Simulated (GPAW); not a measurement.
**Angle-resolved view of monolayer T-PtSe2**

Wanted: the bands by layer, the work function or ionisation potential, and valence spectra of monolayer T-PtSe2. Spin–orbit coupling is left out of the bands unless a step names it.

What experiments report for this system:
- Band energy, conduction band minimum above the Fermi level, 1 ML: 0.24 eV (scanning tunnelling spectroscopy; MBE-grown monolayer islands on bilayer graphene; relative to Fermi level, set by substrate work function and charge transfer from graphene; average over islands). “Atomic-layer controlled THz Spintronic emission from Epitaxially grown Two dimensional PtSe2/ferromagnet heterostructures”, 2023, arxiv:2305.06895.
- Band energy, valence band maximum of the first layer, energy below the Fermi level: 1.47 eV (scanning tunnelling spectroscopy; MBE-grown first layer on HOPG; 77 K; Relative to the Fermi level, which depends on substrate and doping; not an intrinsic band energy). “Precise Layer-Dependent Electronic Structure of MBE-Grown PtSe2”, 2021, arxiv:2105.03334.
- Work function, average local work function of 1T domains: 4.94 eV (STM I(z) spectroscopy; 1T domains in patterned 1H/1T monolayer on Pt(111); Local work function from STM I(z) spectra, averaged over 1T domains of a patterned 1H/1T film on Pt(111), not a free-standing monolayer.). “Intrinsically patterned two-dimensional materials for selective adsorption of molecules and nanoclusters”, 2020, arxiv:2004.02433.

Calculated with GPAW 26.7.0; DFT, PBEsol, PAW datasets of GPAW, plane waves, scalar-relativistic.

The database entry behind the starting cell has ideal inner coordinates that were not refined, so it need not match the best structure at ambient conditions.

## 1. Set-up

The structure is trigonal, space group P-3m1 (No. 164). The conventional cell has a = 3.724 Å, b = 3.724 Å, c = 5.062 Å, α = 90.00°, β = 90.00°, γ = 120.00°. Pt has 6 Se at 2.49 Å nearest. Nearest to Se lie 3 Pt at 2.49 Å. Farther neighbours and most contacts between anions are not listed.

Structure file:

```xyz
3
Lattice="3.7240 0.0000 0.0000 -1.8620 3.2251 0.0000 0.0000 0.0000 5.0620" Properties=species:S:1:pos:R:3 pbc="T T T"
Pt    0.0000    0.0000    0.0000
Se    1.8620    1.0750    3.7965
Se    0.0000    2.1501    1.2655
```

## 2. The crystal that the slab is cut from

The crystal itself, as given and without relaxation, is the reference for what the surface changes.

run.py reads:

```python
import json
import numpy as np
from ase import Atoms
from ase.parallel import paropen
from gpaw import GPAW, PW, FermiDirac, Mixer, MixerDif, setup_paths

setup_paths.insert(0, '.')
atoms = Atoms(['Pt', 'Se', 'Se'],
              cell=[[3.724, 0.0, 0.0], [-1.862, 3.225079, 0.0], [0.0, 0.0, 5.062]],
              scaled_positions=[[0.0, 0.0, 0.0], [0.666667, 0.333333, 0.75], [0.333333, 0.666667, 0.25]],
              pbc=(True, True, True))
params = dict(mode=PW(420),
              xc='PBEsol',
              kpts={'size': (12, 12, 6), 'gamma': True},
              occupations=FermiDirac(0.02),
              nbands=-12,
              maxiter=200,
              txt='gs.txt')
atoms.calc = calc = GPAW(**params)
atoms.get_potential_energy()
ef = calc.get_fermi_level()
nk, ns = len(calc.get_ibz_k_points()), calc.get_number_of_spins()
out = dict(free=atoms.get_potential_energy(force_consistent=True), ef=ef, nel=calc.get_number_of_electrons(), cell=atoms.cell[:], frac=atoms.get_scaled_positions(wrap=False),
           eig=[[calc.get_eigenvalues(k, s) for k in range(nk)] for s in range(ns)], forces=atoms.get_forces(apply_constraint=False))
out['site_potential'] = calc.get_atomic_electrostatic_potentials()
dense = calc.fixed_density(kpts={'size': (12, 12, 8), 'gamma': True}, txt='dos.txt')
out['eig_dense'] = [[dense.get_eigenvalues(k, s) for k in range(len(dense.get_ibz_k_points()))] for s in range(ns)]
dos = dense.dos(shift_fermi_level=False)
e = ef + np.arange(-30, 12, 0.05)
out['e'], out['dos'] = e - ef, dos.raw_dos(e, width=0.1)
with paropen('out.json', 'w') as f:
    json.dump(out, f, default=lambda a: a.tolist())
```

Launch:

```sh
gpaw-setup -f PBEsol Pt > setup.log
gpaw-setup -f PBEsol Se > setup.log
OMP_NUM_THREADS=1 mpirun -n 4 gpaw python run.py > run.log
```

Numbers of over 12 decimals in the logs are rounded to 6 here.

The program printed:

```text
__  _  _
 | _ |_)|_||  |
 |__||  | ||/\| - 26.7.0

units:  Angstrom and eV
cores:  4
OpenMP: True

Versions:

Paths:

Git-hashes:

OMP_NUM_THREADS: 1

Environment variables:
  GPAW_CPUPY:          False
  GPAW_DEBUG:          False
  GPAW_MPI_BACKEND:    cgpaw
  GPAW_MPI_OPTIONS:    None
  GPAW_NO_C_EXTENSION: False
  GPAW_NO_GPU_MPI:     False
  GPAW_TRACE:          False
  GPAW_USE_GPUS:       False

Input parameters:
  mode=PW(ecut=420.0),
  kpts=MonkhorstPack(size=(12, 12, 6), gamma=True),
  maxiter=200,
  nbands=-12,
  occupations=Occupations(name='fermi-dirac', width=0.02, fixmagmom=False),
  xc=XC(name='PBEsol')

Diagonalizing LCAO Hamiltonian
Converting LCAO to pw mode

            Se

        Se

       Pt

Atoms  # Å, Bohr magnetons
|   | symbol |         x |        y |        z |    initial magnetic moments |
|---|--------|-----------|----------|----------|-----------------------------|
| 0 |     Pt |  0.000000 | 0.000000 | 0.000000 | ( 0.0000,  0.0000,  0.0000) |
| 1 |     Se |  1.862002 | 1.075025 | 3.796500 | ( 0.0000,  0.0000,  0.0000) |
| 2 |     Se | -0.000002 | 2.150054 | 1.265500 | ( 0.0000,  0.0000,  0.0000) |

Unit cell  # Å
| periodic |         x |        y |        z |  lengths |     angles |
|----------|-----------|----------|----------|----------|------------|
|      yes |  3.724000 | 0.000000 | 0.000000 | 3.724000 |  90.000000 |
|      yes | -1.862000 | 3.225079 | 0.000000 | 3.724000 |  90.000000 |
|      yes |  0.000000 | 0.000000 | 5.062000 | 5.062000 | 119.999997 |

Number of symmetries: 2
Symmetry operations  # r_c * U_cc + t_c -> r_c
|   | kind |            matrix            |
|---|------|------------------------------|
| 0 |  E   |  1, 0, 0,  0, 1, 0,  0, 0, 1 |
| 1 |  i   | -1, 0, 0,  0,-1, 0,  0, 0,-1 |

BZ-sampling:
  Number of BZ points: 864
  Number of IBZ points: 436

  Monkhorst-Pack size: [12, 12, 6]
  Monkhorst-Pack shift: [0.041667, 0.041667, 0.083333]

K-points  # in reciprocal-cell coordinates
|     |                                coordinates |     weight |
|-----|--------------------------------------------|------------|
|   0 | ( -0.00000000,  -0.00000000,   0.00000000) | 0.00115741 |
|   1 | ( -0.00000000,  -0.00000000,   0.16666667) | 0.00231481 |
|   2 | ( -0.00000000,  -0.00000000,   0.33333333) | 0.00231481 |
|   3 | ( -0.00000000,  -0.00000000,   0.50000000) | 0.00115741 |
|   4 | ( -0.00000000,   0.08333333,  -0.33333333) | 0.00231481 |
|   5 | ( -0.00000000,   0.08333333,  -0.16666667) | 0.00231481 |
|   6 | ( -0.00000000,   0.08333333,   0.00000000) | 0.00231481 |
|   7 | ( -0.00000000,   0.08333333,   0.16666667) | 0.00231481 |
|   8 | ( -0.00000000,   0.08333333,   0.33333333) | 0.00231481 |
|   9 | ( -0.00000000,   0.08333333,   0.50000000) | 0.00231481 |
| ... |                                            |            |
| 435 | (  0.50000000,   0.50000000,   0.50000000) | 0.00115741 |

Plane wave coefficients: 1205
Cutoff: 420.0 eV

Spin-components: 1 (collinear spins)
Bands:           26
Projectors:      16
Spin-degeneracy: 2
Datatype:        complex128

  Storage: CPU
  Wave functions: 218_558_080 bytes (54_639_520 per core)
  Projectors: 193_339_840 bytes (48_334_960 per core)

Parallelization:
  kpt:    4
  domain: 1
  band:   1

Density:
  Valence electrons: 28.0
  Components: 1
  Grid points: [18 18 24]
  Charge: 0.0  # |e|

Potential:
  Grid points: [18 18 24]

species:
  Pt:
    name:    Platinum
    Z:       78.0
    valence: 16
    core:    62
    charge:  0.0  # [|e|]
    compensation charges:
      type: gauss
      rc: 0.41  # [Å]
      lmax: 2
    cutoffs:
      filter: 2.26  # [Å]
      core: 2.26  # [Å]
    projectors
    | kind |    occ | energy [eV] | rcut [Å] |
    |------|--------|-------------|----------|
    |   6s |  1.000 |      -5.666 |    1.307 |
    |   5p |  6.000 |     -56.073 |    1.371 |
    |   6p |  0.000 |      -0.783 |    1.371 |
    |   5d |  9.000 |      -6.179 |    1.307 |
    |    s |        |      21.545 |    1.307 |
    |    d |        |      21.032 |    1.307 |

    Using partial waves for Pt as LCAO basis

  Se:
    name:    Selenium
    Z:       34.0
    valence: 6
    core:    28
    charge:  0.0  # [|e|]
    compensation charges:
      type: gauss
      rc: 0.27  # [Å]
      lmax: 2
    cutoffs:
      filter: 1.77  # [Å]
      core: 2.67  # [Å]
    projectors
    | kind |    occ | energy [eV] | rcut [Å] |
    |------|--------|-------------|----------|
    |   4s |  2.000 |     -17.281 |    0.847 |
    |   4p |  4.000 |      -6.511 |    1.005 |
    |    s |        |       9.930 |    0.847 |
    |    p |        |      20.700 |    1.005 |
    |    d |        |       0.000 |    0.847 |

    Using partial waves for Se as LCAO basis

Reference energy: -632352.254211  # eV

eigensolver:
  PPCG
  Converge bands: occupied
  niter=2

density mixing:
  MSR1-Mixer
  Pratt-step length: 0.05
  Maximum mixing coefficient: 0.75
  Old densities: 10
  SVD Regularization: 0.005
  Good broyden scale: 1.0
  Trust region scale: 1.0
  Backstep threshold: 4.0
  History deletion threshold: 6.0
  Fourier metric: weight=20.0, sigma=0.015

occupation numbers:
  Fermi-Dirac:
    width: 0.0200  # eV

poisson solver:
  ecut: 3360.0  # eV

xc functional:
  name: PBEsol with 2 nearest neighbor stencil

Initialization done in: 3.871 s

convergence criteria:
- Maximum [total energy] change in last 3 cyles: 0.0005 eV / valence electron
- Maximum integral of absolute [dens]ity change: 0.0001 electrons / valence electron
- Maximum integral of absolute [eigenst]ate change: 4e-08 eV^2 / valence electron
maximum number of iterations: 200

SCF iterations
|iter     |     time |      energy | eigst |  dens |
|---------|----------|-------------|-------|-------|
|iter:   1|       0s |  -17.095529 | +0.10 |       |
|iter:   2|       7s |  -16.744283 | -2.11 | -1.12 |
|iter:   3|      13s |  -16.180275 | -1.87 | -1.19 |
|iter:   4|      19s |  -16.148064 | -3.36 | -1.60 |
|iter:   5|      26s |  -16.131052 | -3.47 | -1.86 |
|iter:   6|      32s |  -16.130753 | -4.60 | -2.65 |
|iter:   7|      38s |  -16.130791c| -5.15 | -3.19 |
|iter:   8|      45s |  -16.130798c| -6.46 | -3.92 |
|iter:   9|      51s |  -16.130798c| -7.67c| -4.58c|

Converged in 9 steps
SCF loop duration: 57.666 s (6.407 s/step)
Energy contributions relative to reference atoms: (reference = -632352.254211)

Energy contributions:
  Kinetic:           5.869451
  Coulomb:          -7.220017
  Zero:             -0.636486
  External:          0.000000
  Xc:              -14.143087
  Entropy:          -0.001317
  Spinorbit:         0.000000
  ----------------------------
  Free energy:     -16.131457
  Extrapolated:    -16.130798

dipole moment: (-6.427849, -11.133362, -17.474635)  # |e|*Ang

Fermi level: 8.265
Eigenvalues  # (at kpt = [-0.000, -0.000, 0.000])
| band index |      eig [eV] | occ [0-2] |
|------------|---------------|-----------|
|          0 |       -45.665 |     2.000 |
|        ... |               |           |
|          5 |         1.017 |     2.000 |
|          6 |         1.742 |     2.000 |
|          7 |         1.742 |     2.000 |
|          8 |         4.192 |     2.000 |
|          9 |         4.193 |     2.000 |
|         10 |         5.651 |     2.000 |
|         11 |         7.173 |     2.000 |
|         12 |         7.173 |     2.000 |
|         13 |         8.642 |     0.000 |
|         14 |         9.675 |     0.000 |
|         15 |         9.675 |     0.000 |
|         16 |        11.736 |     0.000 |
|         17 |        12.353 |     0.000 |
|         18 |        15.487 |     0.000 |
|         19 |        15.487 |     0.000 |
|         20 |        19.963 |     0.000 |
|        ... |               |           |
|         25 |        20.762 |     0.000 |

No gap
No difference between direct/indirect transitions

Forces  # eV/Ang
|        x |        y |        z |
|----------|----------|----------|
|  0.00000 |  0.00000 |  0.00000 |  # Pt   0
| -0.00002 |  0.00010 | -0.33067 |  # Se   1
|  0.00002 | -0.00010 |  0.33067 |  # Se   2

Force computation time: 0.349  # s
```

Elapsed: 1.9 min, on 4 MPI ranks of Intel Xeon Platinum 8259CL at 2.50GHz (Skylake/Cascade Lake), shared host.

This step gave:

| Item | Value |
| --- | --- |
| free energy | -16.13 eV |
| Fermi energy | 8.265 eV |
| DOS at the Fermi level | 0.918 states/eV/cell |

The DOS has structure finer than the step of the table below, so its rows give means over 0.5 eV, whole bins alone (the curve runs from -16.9 to 7.9 eV). Peaks (eV: height): -13.70: 4.41, -6.90: 3.16, -6.20: 4.63, -4.60: 4.83, -3.50: 6.76, -2.00: 3.06, 1.50: 2.88.

DOS against E, zero at the Fermi level; means over each step:

E (eV), DOS (states/eV/cell) and a bar:
```
    -16.5       0.00 
    -16.0       0.01 
    -15.5       0.34 ##
    -15.0       0.75 #####
    -14.5       1.01 #######
    -14.0       2.63 ##################
    -13.5       2.89 ###################
    -13.0       0.38 ###
    -12.5       0.00 
    -12.0       0.00 
    -11.5       0.00 
    -11.0       0.00 
    -10.5       0.00 
    -10.0       0.00 
     -9.5       0.00 
     -9.0       0.00 
     -8.5       0.00 
     -8.0       0.01 
     -7.5       0.71 #####
     -7.0       2.23 ###############
     -6.5       3.23 ######################
     -6.0       3.93 ##########################
     -5.5       2.20 ###############
     -5.0       2.64 ##################
     -4.5       3.88 ##########################
     -4.0       1.39 #########
     -3.5       4.48 ##############################
     -3.0       2.37 ################
     -2.5       2.52 #################
     -2.0       2.73 ##################
     -1.5       1.99 #############
     -1.0       0.90 ######
     -0.5       0.59 ####
      0.0       0.86 ######
      0.5       1.45 ##########
      1.0       2.08 ##############
      1.5       2.62 ##################
      2.0       1.14 ########
      2.5       0.03 
      3.0       0.00 
      3.5       0.01 
      4.0       0.52 ###
      4.5       1.60 ###########
      5.0       1.62 ###########
      5.5       1.32 #########
      6.0       1.48 ##########
      6.5       1.12 ########
      7.0       1.55 ##########
      7.5       1.99 #############
```

[end of part 1 of 3]

[Logs are printed without paths, hosts, clocks, repeated set-up lines and the standing remarks that a program may print on its own settings, such as how far it seeks lower states.]

[Hosts, paths, dates, database ids (printed as entryN), source tags and the programs' standing remarks are cut or masked in the printed files.]

[Maps of the electrostatic potential energy from the unnamed code leave out the sawtooth potential of an applied field or a dipole correction, so their vacuum need not be flat; work functions include it.]
